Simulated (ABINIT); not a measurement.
**Quasiparticle gap of TiO2 (Anatase) in ABINIT**

Aim: the G0W0 gap of TiO2 (Anatase) on PBE, step by step.

Main program and level: ABINIT 10.8.3; PBE and many-body steps on it, plane waves.

**Experimental background.**

- Gap 3.4 eV: indirect optical gap from Tauc plot; UV-Vis absorption, Tauc plot; film (sol-gel dip-coated film, 232 nm thick, calcined at 400 C) on borosilicate glass (“Role of lamp type in conventional batch and micro-photoreactor for photocatalytic hydrogen production”, 2023, pmc:10548134).

- Gap 3.87 eV: direct optical gap from Tauc plot; UV-vis absorption, Tauc plot; film (thin TiO2 layer grown by atomic layer deposition) (“Development of 2-in-1 Sensors for the Safety Assessment of Lithium-Ion Batteries via Early Detection of Vapors Produced by Electrolyte Solvents”, 2023, pmc:10251352).

- Gap 3.98 eV: direct quasiparticle gap around Gamma; experiment quoted from earlier work; bulk crystal (anatase, value from earlier experiment) (quoted in “Giant exciton Mott density in anatase TiO2”, 2020, arxiv:2007.10051).

- Gap 3.15 eV: indirect optical gap from Tauc plot; UV-Vis absorption, Tauc plot; 300 K; film (hydrothermal mesoporous TiO2 film, mainly anatase) (“Preparation of Carbon Nanotube/TiO2 Mesoporous Hybrid Photoanode with Iron Pyrite (FeS2) Thin Films Counter Electrodes for Dye-Sensitized Solar Cell”, 2016, pmc:4886676).

- Gap 3.17 eV: gap from valence band edge and flat band potential; valence-band XPS and Mott-Schottky plots; film (“Enhancement of Titania Photoanode Performance by Sandwiching Copper between Two Titania Layers”, 2020, pmc:7579609).

This is a selection; 13 further reports are not listed.

Most raw output is cut from this account.

## Step 1: Starting point

Symmetry: I4_1/amd, No. 141, tetragonal system. Conventional cell: a = 3.784 Å, b = 3.784 Å, c = 9.515 Å, α = 90.00°, β = 90.00°, γ = 90.00°. Nearest to Ti lie 6 O at 1.93 to 1.98 Å. Nearest to O lie 3 Ti at 1.93 to 1.98 Å. Farther neighbours and most contacts between anions are not listed.

Structure file:

```cif
data_structure
_symmetry_space_group_name_H-M 'P 1'
_symmetry_Int_Tables_number 1
_cell_length_a 5.4582
_cell_length_b 5.4582
_cell_length_c 5.4582
_cell_angle_alpha 139.435
_cell_angle_beta 139.435
_cell_angle_gamma 58.713
_cell_volume 68.13
loop_
_atom_site_label
_atom_site_type_symbol
_atom_site_fract_x
_atom_site_fract_y
_atom_site_fract_z
_atom_site_occupancy
Ti1 Ti 0.00000 0.00000 0.00000 1
Ti2 Ti 0.75000 0.25000 0.50000 1
O3 O 0.20810 0.20810 0.00000 1
O4 O 0.95810 0.45810 0.50000 1
O5 O 0.54190 0.04190 0.50000 1
O6 O 0.79190 0.79190 0.00000 1
```

The cell and positions come from the Crystallography Open Database and are kept as given unless a step says otherwise.

## Step 2: Ground state

This step: ABINIT 10.8.3; DFT, PBE, plane waves, norm-conserving pseudopotentials.

The ground-state density comes first.

Input file run.abi:

```
acell 3*1.0 Angstrom
rprim 
  -1.892100000000 1.892100000000 4.757300000000
  1.892100000000 -1.892100000000 4.757300000000
  1.892100000000 1.892100000000 -4.757300000000
ntypat 2
znucl 22 8
natom 6
typat 1 1 2 2 2 2
xred 
  0.000000000000 0.000000000000 0.000000000000
  0.750000000000 0.250000000000 0.500000000000
  0.208100000000 0.208100000000 0.000000000000
  0.958100000000 0.458100000000 0.500000000000
  0.541900000000 0.041900000000 0.500000000000
  0.791900000000 0.791900000000 0.000000000000
pp_dirpath "pseudos"
pseudos "Ti.upf, O.upf"
ecut 38
ngkpt 8 8 8
nshiftk 1
shiftk 0 0 0
kptopt 1
chksymbreak 0
nband 31
occopt 1
tolvrs 1e-10
nstep 60
prtwf 0
optforces 0
optstress 0
indata_prefix "in"
outdata_prefix "out"
tmpdata_prefix "tmp"
```

On the command line:

```
OMP_NUM_THREADS=1 mpirun -n 4 abinit run.abi > log
```

Wall time 3.1 min (4 MPI ranks of Arm Neoverse V2, shared host); peak memory 0.64 GiB; 12 min of CPU time.

This step gave:

| Quantity | Value |
| --- | --- |
| total energy | -5040.0099 eV |
| gap | 2.186 eV |
| k of the valence top | -0.375, 0.375, 0 |
| k of the conduction bottom | 0, 0, 0 |
| least direct gap | 2.492 eV |

The gap is indirect, with the least direct gap 0.31 eV higher.

## Step 3: Bands along the symmetry lines

The cheap functional maps the bands first; the places of the edges decide which points the dearer methods must see.

Input file run.abi:

```
acell 3*1.0 Angstrom
rprim 
  -1.892100000000 1.892100000000 4.757300000000
  1.892100000000 -1.892100000000 4.757300000000
  1.892100000000 1.892100000000 -4.757300000000
ntypat 2
znucl 22 8
natom 6
typat 1 1 2 2 2 2
xred 
  0.000000000000 0.000000000000 0.000000000000
  0.750000000000 0.250000000000 0.500000000000
  0.208100000000 0.208100000000 0.000000000000
  0.958100000000 0.458100000000 0.500000000000
  0.541900000000 0.041900000000 0.500000000000
  0.791900000000 0.791900000000 0.000000000000
pp_dirpath "pseudos"
pseudos "Ti.upf, O.upf"
ecut 38
iscf -2
irdden 1
kptopt 0
nkpt 76
kpt 
  0.00000000 0.00000000 0.00000000
  0.00000000 0.00000000 0.06250000
  0.00000000 0.00000000 0.12500000
  0.00000000 0.00000000 0.18750000
  0.00000000 0.00000000 0.25000000
  0.00000000 0.00000000 0.31250000
  0.00000000 0.00000000 0.37500000
  0.00000000 0.00000000 0.43750000
  0.00000000 0.00000000 0.50000000
  0.03125000 0.03125000 0.46875000
  0.06250000 0.06250000 0.43750000
  0.09375000 0.09375000 0.40625000
  0.12500000 0.12500000 0.37500000
  0.15625000 0.15625000 0.34375000
  0.18750000 0.18750000 0.31250000
  0.21875000 0.21875000 0.28125000
  0.25000000 0.25000000 0.25000000
  0.21875000 0.28125000 0.21875000
  0.18750000 0.31250000 0.18750000
  0.15625000 0.34375000 0.15625000
  0.12500000 0.37500000 0.12500000
  0.09375000 0.40625000 0.09375000
  0.06250000 0.43750000 0.06250000
  0.03125000 0.46875000 0.03125000
  0.00000000 0.50000000 0.00000000
  0.00000000 0.43750000 0.00000000
  0.00000000 0.37500000 0.00000000
  0.00000000 0.31250000 0.00000000
  0.00000000 0.25000000 0.00000000
  0.00000000 0.18750000 0.00000000
  0.00000000 0.12500000 0.00000000
  0.00000000 0.06250000 0.00000000
  0.00000000 0.00000000 0.00000000
  0.06250000 0.06250000 -0.06250000
  0.12500000 0.12500000 -0.12500000
  0.18750000 0.18750000 -0.18750000
  0.25000000 0.25000000 -0.25000000
  0.31250000 0.31250000 -0.31250000
  0.37500000 0.37500000 -0.37500000
  0.43750000 0.43750000 -0.43750000
  0.50000000 0.50000000 -0.50000000
  0.47369330 0.52630670 -0.47369330
  0.44738660 0.55261340 -0.44738660
  0.42107990 0.57892010 -0.42107990
  0.39477321 0.60522679 -0.39477321
  0.36846651 0.63153349 -0.36846651
  0.34215981 0.65784019 -0.34215981
  0.31585311 0.68414689 -0.31585311
  0.28954641 0.71045359 -0.28954641
  -0.28954641 0.28954641 0.28954641
  -0.25335311 0.25335311 0.25335311
  -0.21715981 0.21715981 0.21715981
  -0.18096651 0.18096651 0.18096651
  -0.14477320 0.14477320 0.14477320
  -0.10857990 0.10857990 0.10857990
  -0.07238660 0.07238660 0.07238660
  -0.03619330 0.03619330 0.03619330
  0.00000000 0.00000000 0.00000000
  0.00000000 0.00000000 0.50000000
  -0.00988660 0.00988660 0.50000000
  -0.01977321 0.01977321 0.50000000
  -0.02965981 0.02965981 0.50000000
  -0.03954642 0.03954642 0.50000000
  -0.04943302 0.04943302 0.50000000
  -0.05931962 0.05931962 0.50000000
  -0.06920623 0.06920623 0.50000000
  -0.07909283 0.07909283 0.50000000
  0.50000000 0.50000000 -0.07909283
  0.50000000 0.50000000 -0.13170623
  0.50000000 0.50000000 -0.18431962
  0.50000000 0.50000000 -0.23693302
  0.50000000 0.50000000 -0.28954642
  0.50000000 0.50000000 -0.34215981
  0.50000000 0.50000000 -0.39477321
  0.50000000 0.50000000 -0.44738660
  0.50000000 0.50000000 -0.50000000
istwfk *1
nband 31
nbdbuf 2
tolwfr 1e-08
nstep 40
prtwf 0
prtvol 0
indata_prefix "in"
outdata_prefix "out"
tmpdata_prefix "tmp"
```

It took 2.3 min on 4 MPI ranks; peak memory 0.5 GiB; 9.3 min of CPU time.

This step gave:

| Property | Result |
| --- | --- |
| gap | 2.141 eV |
| k of the valence top | 0, 0, 0.4375 |
| k of the conduction bottom | 0, 0, 0 |
| least direct gap | 2.492 eV |

The gap is 2.141 eV, −0.045 eV from the run before at this level.

The electronic bands at the labelled points (eV, zero at the top of the highest filled band):

| point | band 21 | band 22 | band 23 | band 24 | band 25 | band 26 | band 27 | band 28 |
| --- | --- | --- | --- | --- | --- | --- | --- | --- |
| Γ | -0.78 | -0.78 | -0.48 | -0.48 | 2.14 | 2.89 | 4.02 | 4.02 |
| halfway | -1.84 | -0.96 | -0.61 | -0.25 | 3.01 | 3.16 | 3.54 | 3.77 |
| X | -2.07 | -2.07 | -0.05 | -0.05 | 3.38 | 3.38 | 3.85 | 3.85 |
| halfway | -1.81 | -1.81 | -0.14 | -0.14 | 3.45 | 3.45 | 3.78 | 3.78 |
| P | -1.60 | -1.60 | -0.24 | -0.24 | 3.61 | 3.61 | 3.64 | 3.64 |
| halfway | -1.90 | -0.97 | -0.60 | -0.35 | 3.18 | 3.32 | 3.71 | 3.73 |
| N | -1.96 | -0.95 | -0.86 | -0.65 | 3.27 | 3.58 | 3.60 | 3.70 |
| halfway | -1.35 | -0.80 | -0.80 | -0.53 | 3.00 | 3.26 | 3.36 | 3.64 |
| Γ | -0.78 | -0.78 | -0.48 | -0.48 | 2.14 | 2.89 | 4.02 | 4.02 |
| halfway | -1.08 | -1.08 | -0.25 | -0.25 | 2.24 | 2.77 | 3.86 | 3.86 |
| M | -1.27 | -1.27 | -0.14 | -0.14 | 2.50 | 2.50 | 3.81 | 3.81 |
| halfway | -1.32 | -0.72 | -0.61 | -0.57 | 2.76 | 3.23 | 3.44 | 3.58 |
| S | -1.20 | -0.94 | -0.91 | -0.84 | 3.24 | 3.52 | 3.60 | 3.66 |
| jump to S0 | -1.20 | -0.94 | -0.91 | -0.84 | 3.24 | 3.52 | 3.60 | 3.66 |
| halfway | -1.49 | -0.92 | -0.84 | -0.58 | 3.15 | 3.34 | 3.37 | 3.66 |
| Γ | -0.78 | -0.78 | -0.48 | -0.48 | 2.14 | 2.89 | 4.02 | 4.02 |
| jump to X | -2.07 | -2.07 | -0.05 | -0.05 | 3.38 | 3.38 | 3.85 | 3.85 |
| halfway | -2.02 | -2.02 | -0.06 | -0.06 | 3.37 | 3.37 | 3.83 | 3.83 |
| R | -1.91 | -1.91 | -0.09 | -0.09 | 3.35 | 3.35 | 3.79 | 3.79 |
| jump to G | -1.91 | -1.91 | -0.09 | -0.09 | 3.35 | 3.35 | 3.79 | 3.79 |
| halfway | -1.09 | -1.09 | -0.53 | -0.53 | 3.08 | 3.08 | 3.58 | 3.58 |
| M | -1.27 | -1.27 | -0.14 | -0.14 | 2.50 | 2.50 | 3.81 | 3.81 |

## Step 4: Empty states on the mesh, 4×4×4 mesh, 115 bands

The sums over transitions need many empty states on a uniform mesh; this step solves for them.

Input file run.abi:

```
acell 3*1.0 Angstrom
rprim 
  -1.892100000000 1.892100000000 4.757300000000
  1.892100000000 -1.892100000000 4.757300000000
  1.892100000000 1.892100000000 -4.757300000000
ntypat 2
znucl 22 8
natom 6
typat 1 1 2 2 2 2
xred 
  0.000000000000 0.000000000000 0.000000000000
  0.750000000000 0.250000000000 0.500000000000
  0.208100000000 0.208100000000 0.000000000000
  0.958100000000 0.458100000000 0.500000000000
  0.541900000000 0.041900000000 0.500000000000
  0.791900000000 0.791900000000 0.000000000000
pp_dirpath "pseudos"
pseudos "Ti.upf, O.upf"
ecut 38
ngkpt 4 4 4
nshiftk 1
shiftk 0 0 0
kptopt 1
chksymbreak 0
iscf -2
irdden 1
istwfk *1
nband 115
nbdbuf 10
tolwfr 1e-09
nstep 60
prtvol 0
indata_prefix "in"
outdata_prefix "out"
tmpdata_prefix "tmp"
```

Elapsed: 70 s, on 4 MPI ranks; peak memory 0.46 GiB.

Numbers from this step:

```yaml
gap: 2.189 eV
k_of_the_valence_top: 0.5, 0.5, 0
k_of_the_conduction_bottom: 0, 0, 0
least_direct_gap: 2.492 eV
k_points_computed: 13
lowest_point_of_the_top_converged_band_above_the_valence_top: 56.3774 eV
```

On this mesh the gap is 2.189 eV.

## Step 5: Screening, 4×4×4 mesh, 105 bands, screening to 130.6 eV

The RPA dielectric matrix is built and inverted for each q.

This step: RPA screening on PBE, plane waves, norm-conserving pseudopotentials.

run.abi: that of step 4 with these lines changed.

```diff
@@ -24,10 +24,11 @@
 chksymbreak 0
-iscf -2
-irdden 1
 istwfk *1
-nband 115
-nbdbuf 10
-tolwfr 1e-09
-nstep 60
-prtvol 0
+occopt 1
+irdwfk 1
+optdriver 3
+nband 105
+ecuteps 4.8
+inclvkb 2
+awtr 1
+symchi 1
 indata_prefix "in"
```

The job ended after 17 min (4 MPI ranks; peak memory 14 GiB).

Numbers from this step:

| Item | Value |
| --- | --- |
| ε∞ with local fields, on this mesh, along the program's q direction | 6.684 |
| the same without local fields | 7.036 |
| plasma frequency | 31.17 eV |
| plane waves in the screening matrix | 213 |

Local fields lower ε∞ by 5 %.

## Step 6: Self-energy, 4×4×4 mesh, 105 bands, screening to 130.6 eV

The self-energy is evaluated for the states that the input lists, and the levels follow from it, in one-shot runs by the linearised quasiparticle equation.

This step: G0W0 on PBE, plane waves, norm-conserving pseudopotentials.

run.abi: that of step 5 with these lines changed.

```diff
@@ -27,8 +27,19 @@
 irdwfk 1
-optdriver 3
+optdriver 4
 nband 105
+gwcalctyp 0
+ecutsigx 38
+symsigma 1
+nkptgw 3
+kptgw 
+  0.5000000000 0.5000000000 0.0000000000
+  0.0000000000 0.0000000000 0.0000000000
+  -0.2500000000 -0.2500000000 0.2500000000
+bdgw 
+  23 26
+  23 26
+  23 26
 ecuteps 4.8
-inclvkb 2
-awtr 1
-symchi 1
+irdscr 1
+ppmodel 1
 indata_prefix "in"
```

Run time: 38 s. Hardware: 4 MPI ranks; peak memory 9 GiB.

Numbers from this step:

```yaml
g0w0_gap_on_the_points_computed: 3.712 eV
starting_gap_on_the_mesh: 2.189 eV
k_of_the_valence_top: 0.5, 0.5, 0
k_of_the_conduction_bottom: 0, 0, 0
z_at_the_valence_top: 0.764
z_at_the_conduction_bottom: 0.786
least_direct_g0w0_gap_on_the_computed_points: 4.052 eV
```

The gap on the mesh goes from 2.19 eV to 3.71 eV, a correction of +1.52 eV.

Limits: finite bands, cutoff and mesh. v1 is the top filled band, c1 the lowest empty one. Levels before and after the correction, in eV, zero at the valence-band top of each column:

|  | conduction bottom | valence top |
| --- | --- | --- |
| Kohn-Sham | 2.19 | 0.00 |
| G0W0 | 3.71 | 0.00 |

|  | level | energy (eV) |
| --- | --- | --- |
| Kohn-Sham | (0.5 0.5 0) v2-v1 | 0.000 |
| Kohn-Sham | (0.5 0.5 0) c1-c2 | 3.429 |
| Kohn-Sham | Γ v2-v1 | -0.429 |
| Kohn-Sham | Γ c1 | 2.189 |
| Kohn-Sham | Γ c2 | 2.935 |
| G0W0 | (0.5 0.5 0) v2-v1 | 0.000 |
| G0W0 | (0.5 0.5 0) c1-c2 | 5.202 |
| G0W0 | Γ v2-v1 | -0.507 |
| G0W0 | Γ c1 | 3.712 |
| G0W0 | Γ c2 | 4.653 |

## Step 7: Where the time went

Times are wall times on 4 MPI ranks of Arm Neoverse V2, shared host, good to a factor of about two.

| step | time | share | memory (GiB) |
| --- | --- | --- | --- |
| ground state | 3.1 min | 13 % | 0.64 |
| bands along the symmetry lines | 2.3 min | 10 % | 0.5 |
| empty states on the mesh | 70 s | 5 % | 0.46 |
| screening | 17 min | 70 % | 14 |
| self-energy | 38 s | 3 % | 9.0 |

## Step 8: Outcome

| Property | Result |
| --- | --- |
| PBE gap | 2.14 eV, indirect |
| G0W0 gap on the mesh | 3.71 eV |
| G0W0 gap over the zone (rigid shift) | 3.66 eV |
| GW settings | 4×4×4 mesh, 105 bands, screening to 130.6 eV, Godby-Needs plasmon pole |
| known limits | not at the basis limit |

G0W0 moves the gap on the mesh from 2.19 eV to 3.71 eV (+1.52 eV), with Z of 0.76 and 0.79 at the edges. The mesh misses the band edges by 0.05 eV in all; a rigid shift gives 3.66 eV for the zone. Local fields lower the RPA ε∞ on this mesh from 7.04 to 6.68. Only 3 of the mesh's irreducible points were corrected, so a valley elsewhere could overtake. The dearest step here is «screening». Against experiment, by G0W0@PBE: the gap of 3.66 eV lies +0.26 eV from the measured 3.4 eV (indirect, on borosilicate glass, 2023); the direct gap of 4.05 eV lies +0.18 eV from the measured 3.87 eV (direct, 2023); the direct gap of 4.05 eV lies +0.07 eV from the measured 3.98 eV (electronic, quoted 2020); the gap of 3.66 eV lies +0.51 eV from the measured 3.15 eV (indirect, 300 K, 2016); the gap of 3.66 eV lies +0.49 eV from the measured 3.17 eV (kind not stated, 2020). An exciton line or allowed optical edge lies below the quasiparticle gap by the binding energy; a forbidden edge can push the onset above it. The calculation has static nuclei and no excitons; a measured gap holds zero-point and thermal motion, which mostly lowers it. Bands and cutoff are finite, so the gap is not at the basis limit. The miss can reach some tenths of an eV and take either sign; the mesh is an error of its own. In the G0W0 run levels were corrected at 3 k points alone, so a gap called «on the mesh» is the least over those, and an edge elsewhere would be missed.

[Paths, hosts, dates, memory and timing lines, banners, echoed tables and standing remarks are left out of the program output.]

[Logs are printed without paths, hosts, clocks, repeated set-up lines and the standing remarks that a program may print on its own settings, such as how far it seeks lower states.]

[Runs of the session that timed out or met a known fault of the program may be left out.]

[Hosts, paths, dates, database ids (printed as entryN), source tags and the programs' standing remarks are cut or masked in the printed files.]

[G0W0 gaps are taken among the corrected bands and points alone; a level outside them can change the order at an edge.]

[Where the unnamed code stands beside ABINIT at settings called matched, ABINIT's density can come from a denser mesh and the files from another edition; pairs whose starting gaps differed by over 0.03 eV were left out, so agreement reads better than it is.]
